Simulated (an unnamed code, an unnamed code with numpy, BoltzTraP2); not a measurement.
# Strain and the band edges of CdTe

Wanted: volume and shear deformation potentials of CdTe, with elastic constants from the same runs. The cell was relaxed beforehand at this level; its volume lies 6.9 % under that of the starting entry.

Main program and level: unnamed code; DFT LDA, scalar-relativistic, plane waves, PAW.

Most raw output is cut from this account.

## Step 1: Set-up

The structure is hexagonal, space group P6_3mc (No. 186). The conventional cell has a = 4.524 Å, b = 4.524 Å, c = 7.428 Å, α = 90.00°, β = 90.00°, γ = 120.00°. Nearest to Cd lie 4 Te at 2.77 to 2.78 Å. Nearest to Te lie 4 Cd at 2.77 to 2.78 Å. Farther neighbours and most contacts between anions are not listed.

## Step 2: Tight relaxation

The runs that follow take small differences, which need a base closer to rest than an ordinary relaxation gives.

File input.yaml:

```yaml
crystal:
  lattice:
    - [4.5244799247, 2.819e-07, 0.0]
    - [-2.2622402065, 3.9183144127, 0.0]
    - [0.0, 0.0, 7.427892866]
  atoms:
    - { symbol: Cd, position: [0.3333333333, 0.6666666667, 0.0004226361] }
    - { symbol: Cd, position: [0.6666666667, 0.3333333333, 0.5004226361] }
    - { symbol: Te, position: [0.3333333333, 0.6666666667, 0.3745773639] }
    - { symbol: Te, position: [0.6666666667, 0.3333333333, 0.8745773639] }
kpoints:
  mp_grid: { grid: [9, 9, 6] }
hamiltonian:
  xc: lda
scf:
  occupations: { method: fixed }
output:
  forces: true
  stress: true
  eigenvalues: true
  write_density: true
  write_potential: true
  elf: true
  volumetric_format: npy
relax:
  adjacent_minimum: "off"
  f_tol: 0.001
  max_steps: 60
  cell: { stress_tol: 0.01 }
```

Launch:

```bash
$ dft run input.yaml --threads 2 --pin off --max-ram 5120MiB --backend cpu --events-out ev --progress --plain --runs-dir out
```

It took 78 s on 2 threads of Arm Neoverse N1, shared host; peak memory 0.49 GiB.

Little changed from the start: no atom moved by 0.005 Å and no cell edge by 0.1 %.

Numbers from this step:

- free energy: -29891.6077 eV
- pressure: 0.009012 GPa
- energy per atom: -7472.9019 eV
- volume per atom: 32.91 Å³
- VBM k: 0, 0, 0
- CBM k: 0, 0, 0
- gap on the ground-state mesh: 0.6547 eV
- direct gap on the ground-state mesh: 0.6547 eV

## Step 3: Effective masses

Central differences along 13 directions give the curvature at each extremum. Two step lengths are used, which the caption names.

File input.yaml:

```yaml
crystal:
  lattice:
    - [4.5236933294, 2.819e-07, 0.0]
    - [-2.2618469088, 3.9176332013, 0.0]
    - [0.0, 0.0, 7.4271334349]
  atoms:
    - { symbol: Cd, position: [0.3333333333, 0.6666666667, 0.000433962] }
    - { symbol: Cd, position: [0.6666666667, 0.3333333333, 0.500433962] }
    - { symbol: Te, position: [0.3333333333, 0.6666666667, 0.374566038] }
    - { symbol: Te, position: [0.6666666667, 0.3333333333, 0.874566038] }
kpoints:
  mp_grid: { grid: [9, 9, 6] }
hamiltonian:
  xc: lda
scf:
  occupations: { method: gaussian, width: 0.01 }
  n_extra_bands: 10
output:
  eigenvalues: true
  eigenstates:
    kpoints:
      - [0.0, 0.0, 0.0]
      - [0.005759745, -0.002879873, 0.0]
      - [0.0, 0.004988086, 0.0]
      - [0.0, 0.0, 0.00945652]
      - [0.004072755, 0.001490731, 0.0]
      - [0.004072755, -0.005563487, 0.0]
      - [0.004072755, -0.002036378, 0.006686769]
      - [0.004072755, -0.002036378, -0.006686769]
      [... 98 more points cut here ...]
checkpoint:
  read: start.run
  write: ck
  compress: false
  write_wavefunctions: false
  write_every: 100000
```

The job ended after 70 s (2 threads; peak memory 0.56 GiB).

This step gave:

```yaml
gap: 0.6547 eV
least_direct_gap_at_the_extrema: 0.6547 eV
```

Principal masses from central differences at 0.008 and 0.03 1/Å; none where several bands meet, where no mass tensor could be fitted or where the gap at the point is too small for a parabola. Band extrema:

| band | point | k1 | k2 | k3 | valleys in the zone | degeneracy | E - E_VBM (eV) | direct gap there (eV) | m1 (m_e) | m2 (m_e) | m3 (m_e) | DOS mass of one valley (m_e) | conductivity mass (m_e) | non-parabolicity (1/eV) |
| --- | --- | --- | --- | --- | --- | --- | --- | --- | --- | --- | --- | --- | --- | --- |
| conduction | Γ | 0 | 0 | 0 | 1 | 1 | 0.6547 | 0.6547 | 0.0525 | 0.0561 | 0.0561 | 0.0549 | 0.0549 | 1.4 |
| valence | Γ | 0 | 0 | 0 | 1 | 2 | 0 | 0.6547 | - | - | - | - | - | - |

The refined gap is 0.655 eV, within a few meV of the value on the ground-state mesh. Spin–orbit coupling is left out, and with these heavy atoms it can move the edges and change the masses.

## Step 4: Strained cell: uniform, +0.5 %

Uniform scaling of the cell gives the volume potentials and the stiffness against it.

The cell differs from the one that the last finished run ended in (a 4.524 → 4.546 Å, b 4.524 → 4.546 Å, c 7.427 → 7.464 Å).

File input.yaml:

```yaml
crystal:
  lattice:
    - [4.546311796, 2.833e-07, 0.0]
    - [-2.2731561433, 3.9372213673, 0.0]
    - [0.0, 0.0, 7.4642691021]
  atoms:
    - { symbol: Cd, position: [0.3333333333, 0.6666666667, 0.000433962] }
    - { symbol: Cd, position: [0.6666666667, 0.3333333333, 0.500433962] }
    - { symbol: Te, position: [0.3333333333, 0.6666666667, 0.374566038] }
    - { symbol: Te, position: [0.6666666667, 0.3333333333, 0.874566038] }
kpoints:
  mp_grid: { grid: [6, 6, 4] }
hamiltonian:
  xc: lda
scf:
  occupations: { method: gaussian, width: 0.01 }
  n_extra_bands: 8
output:
  forces: true
  stress: true
  eigenvalues: true
  eigenstates: { kpoints: [[0.0, 0.0, 0.0], [0.0, 0.0, 0.0]] }
  write_potential: true
  volumetric_format: npy
relax:
  adjacent_minimum: "off"
  f_tol: 0.002
  max_steps: 30
```

Wall time 21 s (2 threads); peak memory 0.4 GiB; 40 s of CPU time.

No atom moved by 0.005 Å in the relaxation.

From the run's Fermi level; bands 1 to 36 are filled. Levels at the listed points:

| k1 | k2 | k3 | band 34 (eV) | band 35 (eV) | band 36 (eV) | band 37 (eV) | band 38 (eV) | band 39 (eV) |
| --- | --- | --- | --- | --- | --- | --- | --- | --- |
| 0 | 0 | 0 | -0.3882 | -0.3029 | -0.3029 | 0.3028 | 1.189 | 4.143 |
| 0 | 0 | 0 | -0.3882 | -0.3029 | -0.3029 | 0.3028 | 1.189 | 4.143 |

The pressure is -0.65 GPa.

## Step 5: Strained cell: uniform, -0.5 %

The same strain reversed: the difference of the two runs gives the linear term.

The cell differs from the one that the last finished run ended in (a 4.546 → 4.501 Å, b 4.546 → 4.501 Å, c 7.464 → 7.390 Å).

Edit input.yaml of step 4 so:

```diff
@@ -2,5 +2,5 @@
   lattice:
-    - [4.546311796, 2.833e-07, 0.0]
-    - [-2.2731561433, 3.9372213673, 0.0]
-    - [0.0, 0.0, 7.4642691021]
+    - [4.5010748627, 2.805e-07, 0.0]
+    - [-2.2505376743, 3.8980450353, 0.0]
+    - [0.0, 0.0, 7.3899977677]
   atoms:
```

It took 30 s on 2 threads; peak memory 0.4 GiB; 59 s of CPU time.

Hardly anything moved in the relaxation; the energy changed by under 0.2 meV an atom.

From the run's Fermi level; bands 1 to 36 are filled. Levels at the listed points:

| k1 | k2 | k3 | band 34 (eV) | band 35 (eV) | band 36 (eV) | band 37 (eV) | band 38 (eV) | band 39 (eV) |
| --- | --- | --- | --- | --- | --- | --- | --- | --- |
| 0 | 0 | 0 | -0.4415 | -0.3502 | -0.3502 | 0.3501 | 1.164 | 4.072 |
| 0 | 0 | 0 | -0.4415 | -0.3502 | -0.3502 | 0.3501 | 1.164 | 4.072 |

The pressure is 0.74 GPa.

## Step 6: Strained cell: along x, +0.5 %

A stretch along x gives the potentials and stresses for that axis.

The cell differs from the one that the last finished run ended in (a 4.501 → 4.546 Å, b 4.501 → 4.529 Å, c 7.390 → 7.427 Å).

Edit input.yaml of step 5 so:

```diff
@@ -2,5 +2,5 @@
   lattice:
-    - [4.5010748627, 2.805e-07, 0.0]
-    - [-2.2505376743, 3.8980450353, 0.0]
-    - [0.0, 0.0, 7.3899977677]
+    - [4.546311796, 2.819e-07, 0.0]
+    - [-2.2731561433, 3.9176332013, 0.0]
+    - [0.0, 0.0, 7.4271334349]
   atoms:
```

The job ended after 87 s (2 threads; peak memory 0.46 GiB).

Step by step:

| step | energy less that of the first step (eV) | largest force component (eV/Å) |
| --- | --- | --- |
| 1 | 0.0000 | 0.0310 |
| 2 | -0.0001 | 0.0252 |
| 3 | -0.0002 | 0.0011 |
| 4 | -0.0002 | 0.0011 |
| 5 | -0.0002 | 0.0004 |

Forces are held to the 4 operations that the run works with; a distortion that breaks them can't arise in this run.

The relaxed structure:

```cif
data_structure
_symmetry_space_group_name_H-M 'P 1'
_symmetry_Int_Tables_number 1
_cell_length_a 4.5463
_cell_length_b 4.5294
_cell_length_c 7.4271
_cell_angle_alpha 90.000
_cell_angle_beta 90.000
_cell_angle_gamma 120.124
_cell_volume 132.28
loop_
_atom_site_label
_atom_site_type_symbol
_atom_site_fract_x
_atom_site_fract_y
_atom_site_fract_z
_atom_site_occupancy
Cd1 Cd 0.33366 0.66732 0.00020 1
Cd2 Cd 0.66634 0.33268 0.50020 1
Te3 Te 0.33233 0.66466 0.37480 1
Te4 Te 0.66767 0.33534 0.87480 1
```

From the run's Fermi level; bands 1 to 36 are filled. Levels at the listed points:

| k1 | k2 | k3 | band 34 (eV) | band 35 (eV) | band 36 (eV) | band 37 (eV) | band 38 (eV) | band 39 (eV) |
| --- | --- | --- | --- | --- | --- | --- | --- | --- |
| 0 | 0 | 0 | -0.4003 | -0.3355 | -0.3166 | 0.3166 | 1.157 | 4.088 |
| 0 | 0 | 0 | -0.4003 | -0.3355 | -0.3166 | 0.3166 | 1.157 | 4.088 |

## Step 7: Strained cell: along x, -0.5 %

The cell differs from the one that the last finished run ended in (a 4.546 → 4.501 Å, b 4.529 → 4.518 Å, γ 120.1 → 119.9°).

Edit input.yaml of step 6 so:

```diff
@@ -2,4 +2,4 @@
   lattice:
-    - [4.546311796, 2.819e-07, 0.0]
-    - [-2.2731561433, 3.9176332013, 0.0]
+    - [4.5010748627, 2.819e-07, 0.0]
+    - [-2.2505376743, 3.9176332013, 0.0]
     - [0.0, 0.0, 7.4271334349]
```

It took 70 s on 2 threads; peak memory 0.46 GiB.

Step by step:

| step | energy less that of the first step (eV) | largest force component (eV/Å) |
| --- | --- | --- |
| 1 | 0.0000 | 0.0326 |
| 2 | -0.0001 | 0.0286 |
| 3 | -0.0003 | 0.0004 |
| 4 | -0.0003 | 0.0003 |

Forces are held to the 4 operations that the run works with; a distortion that breaks them can't arise in this run.

Final coordinates:

```cif
data_structure
_symmetry_space_group_name_H-M 'P 1'
_symmetry_Int_Tables_number 1
_cell_length_a 4.5011
_cell_length_b 4.5180
_cell_length_c 7.4271
_cell_angle_alpha 90.000
_cell_angle_beta 90.000
_cell_angle_gamma 119.876
_cell_volume 130.97
loop_
_atom_site_label
_atom_site_type_symbol
_atom_site_fract_x
_atom_site_fract_y
_atom_site_fract_z
_atom_site_occupancy
Cd1 Cd 0.33320 0.66640 0.00074 1
Cd2 Cd 0.66680 0.33360 0.50074 1
Te3 Te 0.33418 0.66836 0.37426 1
Te4 Te 0.66582 0.33164 0.87426 1
```

From the run's Fermi level; bands 1 to 36 are filled. Levels at the listed points:

| k1 | k2 | k3 | band 34 (eV) | band 35 (eV) | band 36 (eV) | band 37 (eV) | band 38 (eV) | band 39 (eV) |
| --- | --- | --- | --- | --- | --- | --- | --- | --- |
| 0 | 0 | 0 | -0.4389 | -0.3468 | -0.326 | 0.326 | 1.187 | 4.081 |
| 0 | 0 | 0 | -0.4389 | -0.3468 | -0.326 | 0.326 | 1.187 | 4.081 |

## Step 8: Strained cell: along z, +0.5 %

A stretch along z gives the potentials and stresses for that axis.

The cell differs from the one that the last finished run ended in (a 4.501 → 4.524 Å, c 7.427 → 7.464 Å; other edges change by under 0.2 %).

Edit input.yaml of step 7 so:

```diff
@@ -2,5 +2,5 @@
   lattice:
-    - [4.5010748627, 2.819e-07, 0.0]
-    - [-2.2505376743, 3.9176332013, 0.0]
-    - [0.0, 0.0, 7.4271334349]
+    - [4.5236933294, 2.819e-07, 0.0]
+    - [-2.2618469088, 3.9176332013, 0.0]
+    - [0.0, 0.0, 7.4642691021]
   atoms:
```

Elapsed: 38 s, on 2 threads; peak memory 0.41 GiB; 74 s of CPU time.

From the run's Fermi level; bands 1 to 36 are filled. Levels at the listed points:

| k1 | k2 | k3 | band 34 (eV) | band 35 (eV) | band 36 (eV) | band 37 (eV) | band 38 (eV) | band 39 (eV) |
| --- | --- | --- | --- | --- | --- | --- | --- | --- |
| 0 | 0 | 0 | -0.4263 | -0.3126 | -0.3126 | 0.3125 | 1.219 | 4.136 |
| 0 | 0 | 0 | -0.4263 | -0.3126 | -0.3126 | 0.3125 | 1.219 | 4.136 |

## Step 9: Strained cell: along z, -0.5 %

The opposite sign, so that central differences cancel the even orders.

The cell differs from the one that the last finished run ended in (c 7.464 → 7.390 Å).

Edit input.yaml of step 8 so:

```diff
@@ -4,3 +4,3 @@
     - [-2.2618469088, 3.9176332013, 0.0]
-    - [0.0, 0.0, 7.4642691021]
+    - [0.0, 0.0, 7.3899977677]
   atoms:
```

Wall time 38 s (2 threads); peak memory 0.4 GiB; 74 s of CPU time.

From the run's Fermi level; bands 1 to 36 are filled. Levels at the listed points:

| k1 | k2 | k3 | band 34 (eV) | band 35 (eV) | band 36 (eV) | band 37 (eV) | band 38 (eV) | band 39 (eV) |
| --- | --- | --- | --- | --- | --- | --- | --- | --- |
| 0 | 0 | 0 | -0.4033 | -0.3401 | -0.3401 | 0.34 | 1.134 | 4.081 |
| 0 | 0 | 0 | -0.4033 | -0.3401 | -0.3401 | 0.34 | 1.134 | 4.081 |

## Step 10: Deformation potentials

Levels of different cells share no zero. Differences between bands need none; single edges are taken against the potential at the nuclei and a deep semicore band.

This step: DFT LDA, scalar-relativistic, plane waves, PAW (unnamed code with numpy post-processing).

This step gave:

| Item | Value |
| --- | --- |
| modulus for uniform scaling (Voigt) | 46 GPa |
| conduction volume potential | -5.959 eV, from the deepest semicore band |
| valence volume potential | -2.804 eV, from the deepest semicore band |
| longitudinal constants | 66.8, 66.8, 78.3 GPa, along x, y and z of the run's Cartesian frame, ions relaxed |
| effective acoustic potentials | 6.13, 3.05 eV, electrons and holes, as the scattering model takes them: the volume part, with a shear part where a uniaxial potential or b and d were obtained; below cubic symmetry the r.m.s. over the strain directions that were run, each counted once |
| bulk modulus | 46 GPa |
| volume deformation potential of the gap | -3.154 eV, dE_gap/dlnV |
| pressure coefficient of the gap | 66.9 meV/GPa |

Central differences at +-0.005; hydro per unit volume strain; mean over a degenerate set; potential at the nuclei: smooth potential under a Gaussian of 0.2 Å, mean over atoms; neither reference gives absolute potentials. Deformation, by row:

| strain | band | point | kx (Å⁻¹) | ky (Å⁻¹) | kz (Å⁻¹) | dE/d(strain), from the electrostatic potential at the nuclei (eV) | the same from the deepest semicore band (eV) | lowest branch less the mean (eV) | highest branch less the mean (eV) |
| --- | --- | --- | --- | --- | --- | --- | --- | --- | --- |
| hydro | conduction | Γ | 0 | 0 | 0 | -5.831 | -5.959 | - | - |
| hydro | valence | Γ | 0 | 0 | 0 | -2.676 | -2.804 | 0 | 0 |
| xx | conduction | Γ | 0 | 0 | 0 | -5.526 | -5.642 | - | - |
| xx | valence | Γ | 0 | 0 | 0 | -3.552 | -3.668 | -1.986 | 1.986 |
| zz | conduction | Γ | 0 | 0 | 0 | -6.447 | -6.587 | - | - |
| zz | valence | Γ | 0 | 0 | 0 | -0.938 | -1.078 | 0 | 0 |

One per cent more volume, by uniform scaling, moves the gap of 0.65 eV by -32 meV.

## Step 11: What came out

```json
{
 "modulus for uniform scaling (Voigt)": "46 GPa",
 "conduction volume potential": "-5.959 eV, from the deepest semicore band",
 "valence volume potential": "-2.804 eV, from the deepest semicore band",
 "longitudinal constants": "66.8, 66.8, 78.3 GPa, along x, y and z of the run's Cartesian frame, ions relaxed",
 "effective acoustic potentials": "6.13, 3.05 eV, electrons and holes, as the scattering model takes them: the volume part, with a shear part where a uniaxial potential or b and d were obtained; below cubic symmetry the r.m.s. over the strain directions that were run, each counted once",
 "bulk modulus": "46 GPa",
 "volume deformation potential of the gap": "-3.154 eV, dE_gap/dlnV",
 "pressure coefficient of the gap": "66.9 meV/GPa"
}
```

In words: The gap changes by -3.15 eV per unit of uniform volume strain, and by 67 meV per GPa of hydrostatic pressure. Uniform shrinking of the cell opens the gap. Differences between bands need no reference. Shifts of a single edge depend on the reference, and neither one used here is absolute. Spin–orbit coupling is left out, which can shift and split bands of the heavier elements.

[Launcher and loader lines and one remark on files are left out of these logs.]

[Logs are printed without paths, hosts, clocks, repeated set-up lines and the standing remarks that a program may print on its own settings, such as how far it seeks lower states.]

[Hosts, paths, dates, database ids (printed as entryN), source tags and the programs' standing remarks are cut or masked in the printed files.]
